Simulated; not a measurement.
# Na2WO4 (Fd-3m): Li_Na, q = −1

Wanted: the geometry of Li_Na at charge −1 in Na2WO4 (Fd-3m), and the states that it brings. We take a cell of 56 host atoms with 1 Na taken out and 1 Li put in.

Method: plane-wave PAW DFT, PBEsol; relaxation and single points of a defect supercell at fixed charge in a uniform background.

### Step 1. Set-up

The cell holds 56 atoms: 15 Na, 1 Li, 8 W and 32 O. Cell: a = 9.109 Å, b = 9.109 Å, c = 9.109 Å, α = 90.0°, β = 90.0°, γ = 90.0°. It derives from Na2WO4 (space group Fd-3m). Nearest the centre at fractional (0.875, 0.375, 0.625): Li11 at 0.00 Å, O55 at 2.39 Å, O28 at 2.39 Å, O29 at 2.39 Å, O47 at 2.39 Å, O43 at 2.39 Å, O39 at 2.39 Å, Na3 at 3.22 Å. The cell carries charge −1.

Known beforehand: the electronic dielectric constant, 2.86, and the static one, 6.10, from a response run on this crystal (DFPT, PBEsol) at that run's own cell.

The cell's shortest repeat is 9.1 Å.

The total moment is held at 1 μB.

### Step 2. Relaxation, PBEsol

Each atom starts 0.05 Å or so off its site in a random direction: a symmetric start keeps its symmetry, and would miss off-centre moves and Jahn–Teller distortions. Forces are taken at the zone centre alone. The cell holds 1 electron more than the neutral one, with a uniform background that keeps it neutral on the whole. The electron count is odd, so at least one spin is unpaired; this run locks the moment at 1 μB.

The input, qm1_M1.relax_smeared/input.yaml:

```yaml
crystal:
  lattice:
    - [9.10882359, 0.0, 0.0]
    - [0.0, 9.10882359, 0.0]
    - [0.0, 0.0, 9.10882359]
  atoms:
    - { symbol: Na, position: [0.125, 0.375, 0.375] }
    - { symbol: Na, position: [0.125, 0.875, 0.875] }
    - { symbol: Na, position: [0.625, 0.375, 0.875] }
    - { symbol: Na, position: [0.625, 0.875, 0.375] }
    - { symbol: Na, position: [0.375, 0.125, 0.375] }
    - { symbol: Na, position: [0.375, 0.625, 0.875] }
    - { symbol: Na, position: [0.875, 0.125, 0.875] }
    - { symbol: Na, position: [0.875, 0.625, 0.375] }
    - { symbol: Na, position: [0.375, 0.375, 0.125] }
    - { symbol: Na, position: [0.375, 0.875, 0.625] }
    - { symbol: Na, position: [0.875, 0.375, 0.625] }
    - { symbol: Na, position: [0.875, 0.875, 0.125] }
    - { symbol: Na, position: [0.125, 0.125, 0.125] }
    - { symbol: Na, position: [0.125, 0.625, 0.625] }
    - { symbol: Na, position: [0.625, 0.125, 0.625] }
    - { symbol: Na, position: [0.625, 0.625, 0.125] }
    - { symbol: W, position: [0.25, 0.25, 0.75] }
    - { symbol: W, position: [0.25, 0.75, 0.25] }
    - { symbol: W, position: [0.75, 0.25, 0.25] }
    - { symbol: W, position: [0.75, 0.75, 0.75] }
    - { symbol: W, position: [0.0, 0.0, 0.5] }
    - { symbol: W, position: [0.0, 0.5, 0.0] }
    - { symbol: W, position: [0.5, 0.0, 0.0] }
    - { symbol: W, position: [0.5, 0.5, 0.5] }
    - { symbol: O, position: [0.36327612, 0.13672388, 0.63672388] }
    - { symbol: O, position: [0.36327612, 0.63672388, 0.13672388] }
    - { symbol: O, position: [0.86327612, 0.13672388, 0.13672388] }
    - { symbol: O, position: [0.86327612, 0.63672388, 0.63672388] }
    - { symbol: O, position: [0.13672388, 0.36327612, 0.63672388] }
    - { symbol: O, position: [0.13672388, 0.86327612, 0.13672388] }
    - { symbol: O, position: [0.63672388, 0.36327612, 0.13672388] }
    - { symbol: O, position: [0.63672388, 0.86327612, 0.63672388] }
    - { symbol: O, position: [0.13672388, 0.13672388, 0.86327612] }
    - { symbol: O, position: [0.13672388, 0.63672388, 0.36327612] }
    - { symbol: O, position: [0.63672388, 0.13672388, 0.36327612] }
    - { symbol: O, position: [0.63672388, 0.63672388, 0.86327612] }
    - { symbol: O, position: [0.36327612, 0.36327612, 0.86327612] }
    - { symbol: O, position: [0.36327612, 0.86327612, 0.36327612] }
    - { symbol: O, position: [0.86327612, 0.36327612, 0.36327612] }
    - { symbol: O, position: [0.86327612, 0.86327612, 0.86327612] }
    - { symbol: O, position: [0.38672388, 0.11327612, 0.11327612] }
    - { symbol: O, position: [0.38672388, 0.61327612, 0.61327612] }
    - { symbol: O, position: [0.88672388, 0.11327612, 0.61327612] }
    - { symbol: O, position: [0.88672388, 0.61327612, 0.11327612] }
    - { symbol: O, position: [0.11327612, 0.38672388, 0.11327612] }
    - { symbol: O, position: [0.11327612, 0.88672388, 0.61327612] }
    - { symbol: O, position: [0.61327612, 0.38672388, 0.61327612] }
    - { symbol: O, position: [0.61327612, 0.88672388, 0.11327612] }
    - { symbol: O, position: [0.11327612, 0.11327612, 0.38672388] }
    - { symbol: O, position: [0.11327612, 0.61327612, 0.88672388] }
    - { symbol: O, position: [0.61327612, 0.11327612, 0.88672388] }
    - { symbol: O, position: [0.61327612, 0.61327612, 0.38672388] }
    - { symbol: O, position: [0.38672388, 0.38672388, 0.38672388] }
    - { symbol: O, position: [0.38672388, 0.88672388, 0.88672388] }
    - { symbol: O, position: [0.88672388, 0.38672388, 0.88672388] }
    - { symbol: O, position: [0.88672388, 0.88672388, 0.38672388] }
  supercell: [1, 1, 1]
  defects: [{ substitution: { at: 10, symbol: Li } }]
total_charge: -1
basis:
  ecutwfc: 420
  xc_grid: 2
hamiltonian:
  xc: pbesol
  pseudopotentials: { kind: paw, paw: { folder: soft_1 }, xc_functional: pbe }
kpoints:
  mp_grid: { grid: [1, 1, 1] }
magnetization:
  spin_polarized: true
  initial_magnetization: 1
  spin_locking: { lock_magnetization: hard }
scf:
  occupations: { method: fermi_dirac, width: 0.01 }
  max_iter: 100
output:
  forces: true
  charged_corrections: { epsilon: 2.86, static_epsilon: 6.1 }
relax:
  f_tol: 0.01
  max_steps: 80
  random_displacement: { amplitude: 0.05, seed: 4223 }
checkpoint:
  write: "../qm1_M1.relax_smeared.run"
  compress: false
  write_wavefunctions: true
  write_every: 100000
```

Command:

```console
dft run input.yaml --threads 4 --pin off --max-ram 7536MiB --backend cpu --events-out ev --progress --plain --runs-dir out
```

Numbers of over 12 decimals in the logs are rounded to 6 here.

Output:

```text
[... repeated set-up lines and file paths are left out, and long positions are rounded to six places ...]
Engine: dft, aarch64-unknown-linux-gnu
Pseudopotentials: kind: paw
Pseudopotential: Na, paw, valence charge 9, recommended cutoff 420 eV (normal), soft_1/Na.paw
Pseudopotential: Li, paw, valence charge 3, recommended cutoff 420 eV (normal), soft_1/Li.paw
Pseudopotential: W, paw, valence charge 14, recommended cutoff 420 eV (normal), soft_1/W.paw
Pseudopotential: O, paw, valence charge 6, recommended cutoff 420 eV (normal), soft_1/O.paw
Functional definition: PBEsol
  exchange = pbesol_x
  correlation = pbesol_c
Crystal: 56 atoms, lattice volume = 755.765 Å³
Basis set: ecut = 420 eV, 14771 PW (Γ), exchange–correlation on 128×128×128 points (8 copies of the dense FFT grid, shifted against one another)
Bands: 278, of which v1, the nominal top of the filled ones, is band 222 counted from 1 (221 counted from 0)
Symmetry: 1 space group operations
k-points: 1
Non-local potential: Na, projectors of the file, l = 0: 3, l = 1: 2, l = 2: 1
Non-local potential: Li, projectors of the file, l = 0: 3, l = 1: 2, l = 2: 1
Non-local potential: W, projectors of the file, l = 0: 3, l = 1: 2, l = 2: 2, l = 3: 1
Non-local potential: O, projectors of the file, l = 0: 2, l = 1: 2, l = 2: 1
PAW form: soft (Blöchl's): semilocal exchange-correlation on the pseudo side does not see the compensation charge
PAW frozen core: Na, regenerated for the run's functional, and the local potential with it (the file was generated under x = pbe(κ = 0.804, μ = 0.219515), c = pbe(β = 0.066725))
PAW frozen core: W, regenerated for the run's functional, and the local potential with it (the file was generated under x = pbe(κ = 0.804, μ = 0.219515), c = pbe(β = 0.066725))
PAW frozen core: O, regenerated for the run's functional, and the local potential with it (the file was generated under x = pbe(κ = 0.804, μ = 0.219515), c = pbe(β = 0.066725))
PAW one-centre angular grid: Na, 110 points (default); XC on 64 Gauss nodes
PAW one-centre angular grid: Li, 110 points (default); XC on 64 Gauss nodes
PAW one-centre angular grid: W, 590 points (default); XC on 64 Gauss nodes
PAW one-centre angular grid: O, 110 points (default); XC on 64 Gauss nodes
Initial density: superposition of atomic densities (chi_scale 0.1, normalization cell, long waves kept (reshape's long-wave potential 0.30 eV rms))
Starting moments: Σ|m| = 1 μB on 56 of 56 sites
Initial wavefunctions: pseudopotential atomic-orbital guess
Functional: x = pbesol(κ = 0.804, μ = 0.123457), c = pbesol(β = 0.046)
SCF iter   1: F=—  HF=-122340.014401 eV  |F-HF|=—  |Δ(HF+E_count)|=         —  Δρ=4.48e-2 (↑4.48e-2 ↓4.48e-2)  dr2=9.58e1  dr2_m=6.03e-3  M=1.000 μB ∫|m|=1.004 μB  β_m=0.30  ethr=3.10e-3  ⟨swp⟩=6.0  Hψ=1950  notcnv=0
preconditioner: auto → Resta (q_TF=auto, 2.496 Å⁻¹)  ε∞=4.3  [insulator: Δε(μ)=1.326 eV  Ē_g=11.970 eV  σ=0.010 eV  W_gap=1.00  n_scr=202 (ndim 8)  ℏωp=21.7 eV  f_vac=0.000  D(μ)=0.00/eV (n_scr^D=0)  ε∞_Penn≈4.3]
spin=Collinear: Resta preconditioning applied to the charge; magnetization (m = ρ↑ − ρ↓) channel mixes plain (no charge-response kernel on spin).
SCF iter   2: F=—  HF=-122353.672050 eV  |F-HF|=—  |Δ(HF+E_count)|=    1.37e1  Δρ=2.92e-2 (↑2.91e-2 ↓2.92e-2)  dr2=4.49e1  dr2_m=3.09e-3  M=1.000 μB ∫|m|=1.012 μB  β_m=0.59  ethr=3.10e-3  ⟨swp⟩=3.0  Hψ=1011  notcnv=0  defer=100
SCF iter   3: F=—  HF=-122378.813227 eV  |F-HF|=—  |Δ(HF+E_count)|=    2.51e1  Δρ=7.95e-3 (↑7.73e-3 ↓7.95e-3)  dr2=2.95e0  dr2_m=1.01e-3  M=1.000 μB ∫|m|=1.035 μB  β_m=0.73  ethr=3.10e-3  ⟨swp⟩=4.0  Hψ=1019  notcnv=0  defer=100
SCF iter   4: F=—  HF=-122378.185126 eV  |F-HF|=—  |Δ(HF+E_count)|=   6.28e-1  Δρ=2.48e-3 (↑2.48e-3 ↓2.47e-3)  dr2=2.73e-1  dr2_m=3.63e-4  M=1.000 μB ∫|m|=1.061 μB  β_m=0.79  ethr=6.65e-4  ⟨swp⟩=4.0  Hψ=834  notcnv=0  defer=98
SCF iter   5: F=—  HF=-122378.353246 eV  |F-HF|=—  |Δ(HF+E_count)|=         —  Δρ=1.15e-3 (↑1.15e-3 ↓1.14e-3)  dr2=4.16e-2  dr2_m=4.62e-5  M=1.000 μB ∫|m|=1.074 μB  β_m=0.79  ethr=6.15e-5  ⟨swp⟩=4.0  Hψ=1020  notcnv=0  defer=98
SCF iter   6: F=—  HF=-122378.352758 eV  |F-HF|=—  |Δ(HF+E_count)|=   4.88e-4  Δρ=4.85e-4 (↑4.55e-4 ↓4.85e-4)  dr2=6.14e-3  dr2_m=1.03e-5  M=1.000 μB ∫|m|=1.079 μB  β_m=0.89  ethr=9.40e-6  ⟨swp⟩=2.0  Hψ=764  notcnv=0  defer=98
SCF iter   7: F=—  HF=-122378.355859 eV  |F-HF|=—  |Δ(HF+E_count)|=   3.10e-3  Δρ=1.35e-4 (↑1.35e-4 ↓1.33e-4)  dr2=3.60e-4  dr2_m=4.82e-7  M=1.000 μB ∫|m|=1.082 μB  β_m=0.86  ethr=1.39e-6  ⟨swp⟩=2.0  Hψ=826  notcnv=0  defer=98
SCF iter   8: F=—  HF=-122378.356033 eV  |F-HF|=—  |Δ(HF+E_count)|=   1.73e-4  Δρ=4.21e-5 (↑4.21e-5 ↓4.11e-5)  dr2=3.89e-5  dr2_m=5.55e-8  M=1.000 μB ∫|m|=1.083 μB  β_m=0.91  ethr=8.12e-8  ⟨swp⟩=2.0  Hψ=813  notcnv=0  defer=98
SCF iter   9: F=—  HF=-122378.356059 eV  |F-HF|=—  |Δ(HF+E_count)|=   2.62e-5  Δρ=1.25e-5 (↑1.19e-5 ↓1.25e-5)  dr2=4.63e-6  dr2_m=4.91e-9  M=1.000 μB ∫|m|=1.083 μB  β_m=0.90  ethr=8.78e-9  ⟨swp⟩=2.0  Hψ=813  notcnv=0  defer=98
SCF iter  10: F=—  HF=-122378.356061 eV  |F-HF|=—  |Δ(HF+E_count)|=   2.24e-6  Δρ=3.29e-6 (↑3.29e-6 ↓3.20e-6)  dr2=6.90e-7  dr2_m=4.20e-10  M=1.000 μB ∫|m|=1.083 μB  β_m=0.95  ethr=1.05e-9  ⟨swp⟩=2.0  Hψ=813  notcnv=0  defer=98
SCF iter  11: F=-122378.356061 eV  HF=-122378.356061 eV  |F-HF|=1.78e-8  |Δ(HF+E_count)|=   1.64e-7  Δρ=1.41e-6 (↑1.41e-6 ↓1.37e-6)  dr2=7.46e-8  dr2_m=2.74e-11  M=1.000 μB ∫|m|=1.083 μB  ethr=1.56e-10  ⟨swp⟩=1.0  Hψ=1517  notcnv=0
SCF 1 converged in 11 iterations: F = -122378.356061 eV  dr2 = 7.46e-8
  greatest PAW one-centre occupation: 1.000 electrons in one spin orbital (limit 2), on the W atom at site 17 (counted from 0), in its partial waves of l = 0
relax step   1: F+E_penalty+E_count = -122378.35606125 eV  Δ(F+E_penalty+E_count) = +0.000e0 eV  max|allowed force component| = 3.992e0 eV/Å  Δτ_max = 0.0000 Å  (11 SCF iters, dr2 threshold 2.50e-6 eV, accepted)
[... the SCF cycles and remarks between the steps are left out from here to the last step ...]
relax step   2: F+E_penalty+E_count = -122379.42806560 eV  Δ(F+E_penalty+E_count) = -1.072e0 eV  max|allowed force component| = 4.797e-1 eV/Å  Δτ_max = 0.1158 Å  (7 SCF iters, dr2 threshold 1.00e-4 eV, accepted)
relax step   3: F+E_penalty+E_count = -122379.51164043 eV  Δ(F+E_penalty+E_count) = -8.357e-2 eV  max|allowed force component| = 8.220e-2 eV/Å  Δτ_max = 0.0515 Å  (6 SCF iters, dr2 threshold 1.44e-5 eV, accepted)
relax step   4: F+E_penalty+E_count = -122379.52880523 eV  Δ(F+E_penalty+E_count) = -1.716e-2 eV  max|allowed force component| = 1.475e-2 eV/Å  Δτ_max = 0.0284 Å  (7 SCF iters, dr2 threshold 4.22e-7 eV, accepted)
SCF iter   1: F=—  HF=-122379.527539 eV  |F-HF|=—  |Δ(HF+E_count)|=         —  Δρ=2.55e-4 (↑2.36e-4 ↓2.55e-4)  dr2=1.19e-3  dr2_m=3.22e-6  M=1.000 μB ∫|m|=1.069 μB  β_m=0.65  ethr=6.91e-6  ⟨swp⟩=5.0  Hψ=1118  notcnv=0  defer=86
SCF iter   2: F=—  HF=-122379.529224 eV  |F-HF|=—  |Δ(HF+E_count)|=   1.68e-3  Δρ=1.08e-4 (↑1.01e-4 ↓1.08e-4)  dr2=2.37e-4  dr2_m=6.30e-7  M=1.000 μB ∫|m|=1.069 μB  β_m=0.65  ethr=2.68e-7  ⟨swp⟩=2.0  Hψ=1030  notcnv=0  defer=86
SCF iter   3: F=—  HF=-122379.529198 eV  |F-HF|=—  |Δ(HF+E_count)|=   2.61e-5  Δρ=2.21e-5 (↑2.12e-5 ↓2.21e-5)  dr2=1.52e-5  dr2_m=2.25e-8  M=1.000 μB ∫|m|=1.069 μB  β_m=0.66  ethr=5.34e-8  ⟨swp⟩=2.0  Hψ=953  notcnv=0  defer=86
SCF iter   4: F=—  HF=-122379.529197 eV  |F-HF|=—  |Δ(HF+E_count)|=   1.28e-7  Δρ=8.79e-6 (↑8.57e-6 ↓8.79e-6)  dr2=2.02e-6  dr2_m=2.57e-9  M=1.000 μB ∫|m|=1.069 μB  β_m=0.83  ethr=3.44e-9  ⟨swp⟩=2.0  Hψ=953  notcnv=0  defer=86
SCF iter   5: F=—  HF=-122379.529199 eV  |F-HF|=—  |Δ(HF+E_count)|=   1.60e-6  Δρ=1.64e-6 (↑1.64e-6 ↓1.62e-6)  dr2=7.13e-8  dr2_m=7.54e-11  M=1.000 μB ∫|m|=1.069 μB  β_m=0.90  ethr=4.56e-10  ⟨swp⟩=2.0  Hψ=953  notcnv=0  defer=86
SCF iter   6: F=-122379.529199 eV  HF=-122379.529199 eV  |F-HF|=6.27e-8  |Δ(HF+E_count)|=   6.83e-8  Δρ=1.47e-6 (↑1.47e-6 ↓1.45e-6)  dr2=7.49e-8  dr2_m=1.45e-11  M=1.000 μB ∫|m|=1.069 μB  ethr=1.61e-11  ⟨swp⟩=1.0  Hψ=1517  notcnv=0
SCF 5 converged in 6 iterations: F = -122379.529199 eV  dr2 = 7.49e-8
relax step   5: F+E_penalty+E_count = -122379.52919910 eV  Δ(F+E_penalty+E_count) = -3.939e-4 eV  max|allowed force component| = 6.730e-3 eV/Å  Δτ_max = 0.0194 Å  (6 SCF iters, accepted)
NSCF: frozen V_eff on 1 k-points
the band table was solved once a step of the walk had ended and its energy, with any forces and stress, was formed, with the checks that follow a solve (2092 applications of the Hamiltonian). They found nothing against the state; [...]
SCF converged after 6 iterations
Stability checked in part: among states of this total moment the steps that led to this state did not find it unstable. No probe was made; neither looks for a lower state of another moment (fixed_total_moment; see scf.lower_state_search)
Magnetization: 1.0000 μB (222.0000 up, 221.0000 down)
Absolute magnetization: 1.0752 μB (∫|ρ↑−ρ↓|, with the PAW one-centre terms)
Spin contamination: 0.0007 ħ² per cell (⟨S²⟩ above its minimum at these occupations)
Per-site moments (μB) at R_I (Å): [(0.00392134, 0.980941), (0.00314478, 0.982222), (0.00393331, 0.981158), [... 53 left out ...]
Free energy (F): -122379.529199 eV
Harris-Foulkes:  -122379.529199 eV  (|F-HF|=6.27e-8)
Internal energy: -122379.529199 eV  (E = F + TS)
E sigma→0 (E₀):  -122379.529199 eV
Entropy (-TS):   -0.000000 eV (-0.000 meV/atom)
Fermi energy:    9.082781 (↑ 9.197343, ↓ 6.671885) eV
--- Per-component energies (eV) ---
  E_band       = -5784.908592
  E_kinetic    = 10434.331644
  E_local      = -41224.473991  (includes V_loc(G=0)·N_el)
  E_nonlocal   = 5675.127982
  E_hartree    = 14477.605171
  E_xc         = -4933.985175
  E_vxc        = -5452.638860  (∫ρ·V_xc dr)
  E_paw        = -76900.813309  (= ΣΔE_a)
  E_vpaw       = -4172.492035  (= ΣTr[D̂ρ^β])
  E_aug_tail   = 0.027180  (compensation charges beyond the density's cutoff)
  E_ewald      = -29911.073184
  E_core_change = 3.724483  (= ΣΔE_core)
  E_smearing   = -0.000000  (= −TS)
  E_closure    = -0.000000  (closes the sum)
  E_deformation_potential = -14.047743  (in the stress; not in F)
  Σ components = -122379.529199   (vs F -122379.529199, Δ=0.00e0)
--- Forces (eV/Å), atoms counted from 1 ---
  atom   1  Na     0.00179223    -0.00196166    -0.00052372
  atom   2  Na    -0.00047053    -0.00009435    -0.00061382
  atom   3  Na    -0.00050688     0.00221099     0.00201955
  [... 3 atoms left out ...]
  atom   7  Na     0.00251249    -0.00124949     0.00157096
  [... 3 atoms left out ...]
  atom  11  Li     0.00111307    -0.00038294     0.00314629
  [... 2 atoms left out ...]
  atom  14  Na     0.00186719     0.00177674     0.00242973
  [... 13 atoms left out ...]
  atom  28  O     -0.00010395    -0.00179190    -0.00125054
  atom  29  O     -0.00195924     0.00114242    -0.00233925
  [... 9 atoms left out ...]
  atom  39  O      0.00097001     0.00172555    -0.00028904
  [... 3 atoms left out ...]
  atom  43  O     -0.00068054     0.00210427     0.00053149
  [... 3 atoms left out ...]
  atom  47  O      0.00106590    -0.00150715     0.00175946
  [... 7 atoms left out ...]
  atom  55  O     -0.00127448    -0.00089060    -0.00240340
  [... 1 atom left out ...]
  max |Σ_I F_I| component: 7.83e-5 eV/Å
--- Charged-cell corrections in eV (Makov–Payne, q = -1.000 e, ε = 6.100) ---
  F (periodic)     = -122379.529199  (uncorrected; the corrections below are reported, never added to it)
  E_corr1          = +0.367650  (monopole, q²α_M/2εL)
  F Makov-Payne    = -122379.161549  (F + E_corr1; no measured alignment; for a localised charge, not one spread in a band: unchecked)
  no potential alignment in this run, which stands beside a crystal: run the host's input off dft write-host-input, and read the two finished runs by dft place-levels (neither reads a slab, a wire or a sheet, whose cell leaves a vacuum)
--- Band table (eV) ---
  k-point 0 ↑: bands = ["-68.7223", "-68.7220", "-68.7084", "-68.7062", [... 270 left out ...] "14.1427", "14.1432", "14.1584", "14.1623"]
  k-point 0 ↓: bands = ["-68.7203", "-68.7200", "-68.7046", "-68.7024", [... 270 left out ...] "14.2108", "14.2114", "14.2258", "14.2297"]
--- Relaxed structure (5 steps of the walk, 5 accepted, 0 SCFs on fresh bases) ---
  F+E_penalty+E_count = -122379.52919910 eV   max|allowed force component| = 6.730e-3 eV/Å
  atoms:
    - { symbol: Na, position: [0.122980, 0.374842, 0.376599] }
    - { symbol: Na, position: [0.125433, 0.875017, 0.874710] }
    - { symbol: Na, position: [0.627023, 0.375011, 0.872456] }
    [... 3 atoms left out ...]
    - { symbol: Na, position: [0.875105, 0.126331, 0.873005] }
    [... 3 atoms left out ...]
    - { symbol: Li, position: [0.880368, 0.376108, 0.630546] }
    [... 2 atoms left out ...]
    - { symbol: Na, position: [0.123881, 0.623727, 0.624386] }
    [... 13 atoms left out ...]
    - { symbol: O, position: [0.862764, 0.625210, 0.638448] }
    - { symbol: O, position: [0.125080, 0.362248, 0.638282] }
    [... 9 atoms left out ...]
    - { symbol: O, position: [0.862276, 0.361545, 0.372826] }
    [... 3 atoms left out ...]
    - { symbol: O, position: [0.889104, 0.124333, 0.612028] }
    [... 3 atoms left out ...]
    - { symbol: O, position: [0.623746, 0.388554, 0.611701] }
    [... 7 atoms left out ...]
    - { symbol: O, position: [0.888742, 0.387949, 0.874446] }
    [... 1 atom left out ...]
```

It took 54 s on 4 threads of Arm Neoverse V1, shared host; peak memory 1.5 GiB; 3.5 min of CPU time.

The steps of the relaxation:

```
step  energy less that of the first step (eV)  largest force component (eV/Å)
   1                                   0.0000                          3.9916
   2                                  -1.0720                          0.4797
   3                                  -1.1556                          0.0822
   4                                  -1.1727                          0.0147
   5                                  -1.1731                          0.0067
```

The atoms that moved most (Å, from the sites as typed, ahead of the random displacement, the mean shift of all atoms taken out):

```
atom      dx      dy      dz  length
 O29  -0.109  -0.009   0.017   0.111
 O55   0.015   0.011  -0.109   0.111
 O28  -0.008  -0.105   0.019   0.107
 O43   0.018   0.101  -0.008   0.103
 O47   0.092   0.017  -0.011   0.094
 O39  -0.012  -0.016   0.090   0.092
Li11   0.046   0.010   0.053   0.071
 W17  -0.046   0.014  -0.012   0.049
```

The largest force component ends at 0.0067 eV/Å, within the tolerance of 0.01 eV/Å. The energy fell by 1.17 eV, counted from the randomly displaced start.

Neighbours of Li11 at the end:

```
atom  distance (Å)
 O55         2.226
 O29         2.234
 O28         2.276
 O43         2.301
 O47         2.347
 O39         2.357
Na14         3.164
 Na7         3.171
 Na3         3.191
 Na1         3.199
 Na8         3.219
Na15         3.227
```

(Part 1 of 2 ends here.)

[Logs are printed without paths, hosts, clocks, repeated set-up lines and the standing remarks that a program may print on its own settings, such as how far it seeks lower states.]

[Hosts, paths, dates, database ids (printed as entryN), source tags and the programs' standing remarks are cut or masked in the printed files.]

[A defect's name tells the site on which it was built; relaxed atoms can leave that site.]

[For some hosts the program warned that the k-mesh of the response run may be too coarse for force constants and the static dielectric constant; such warnings are not shown here.]
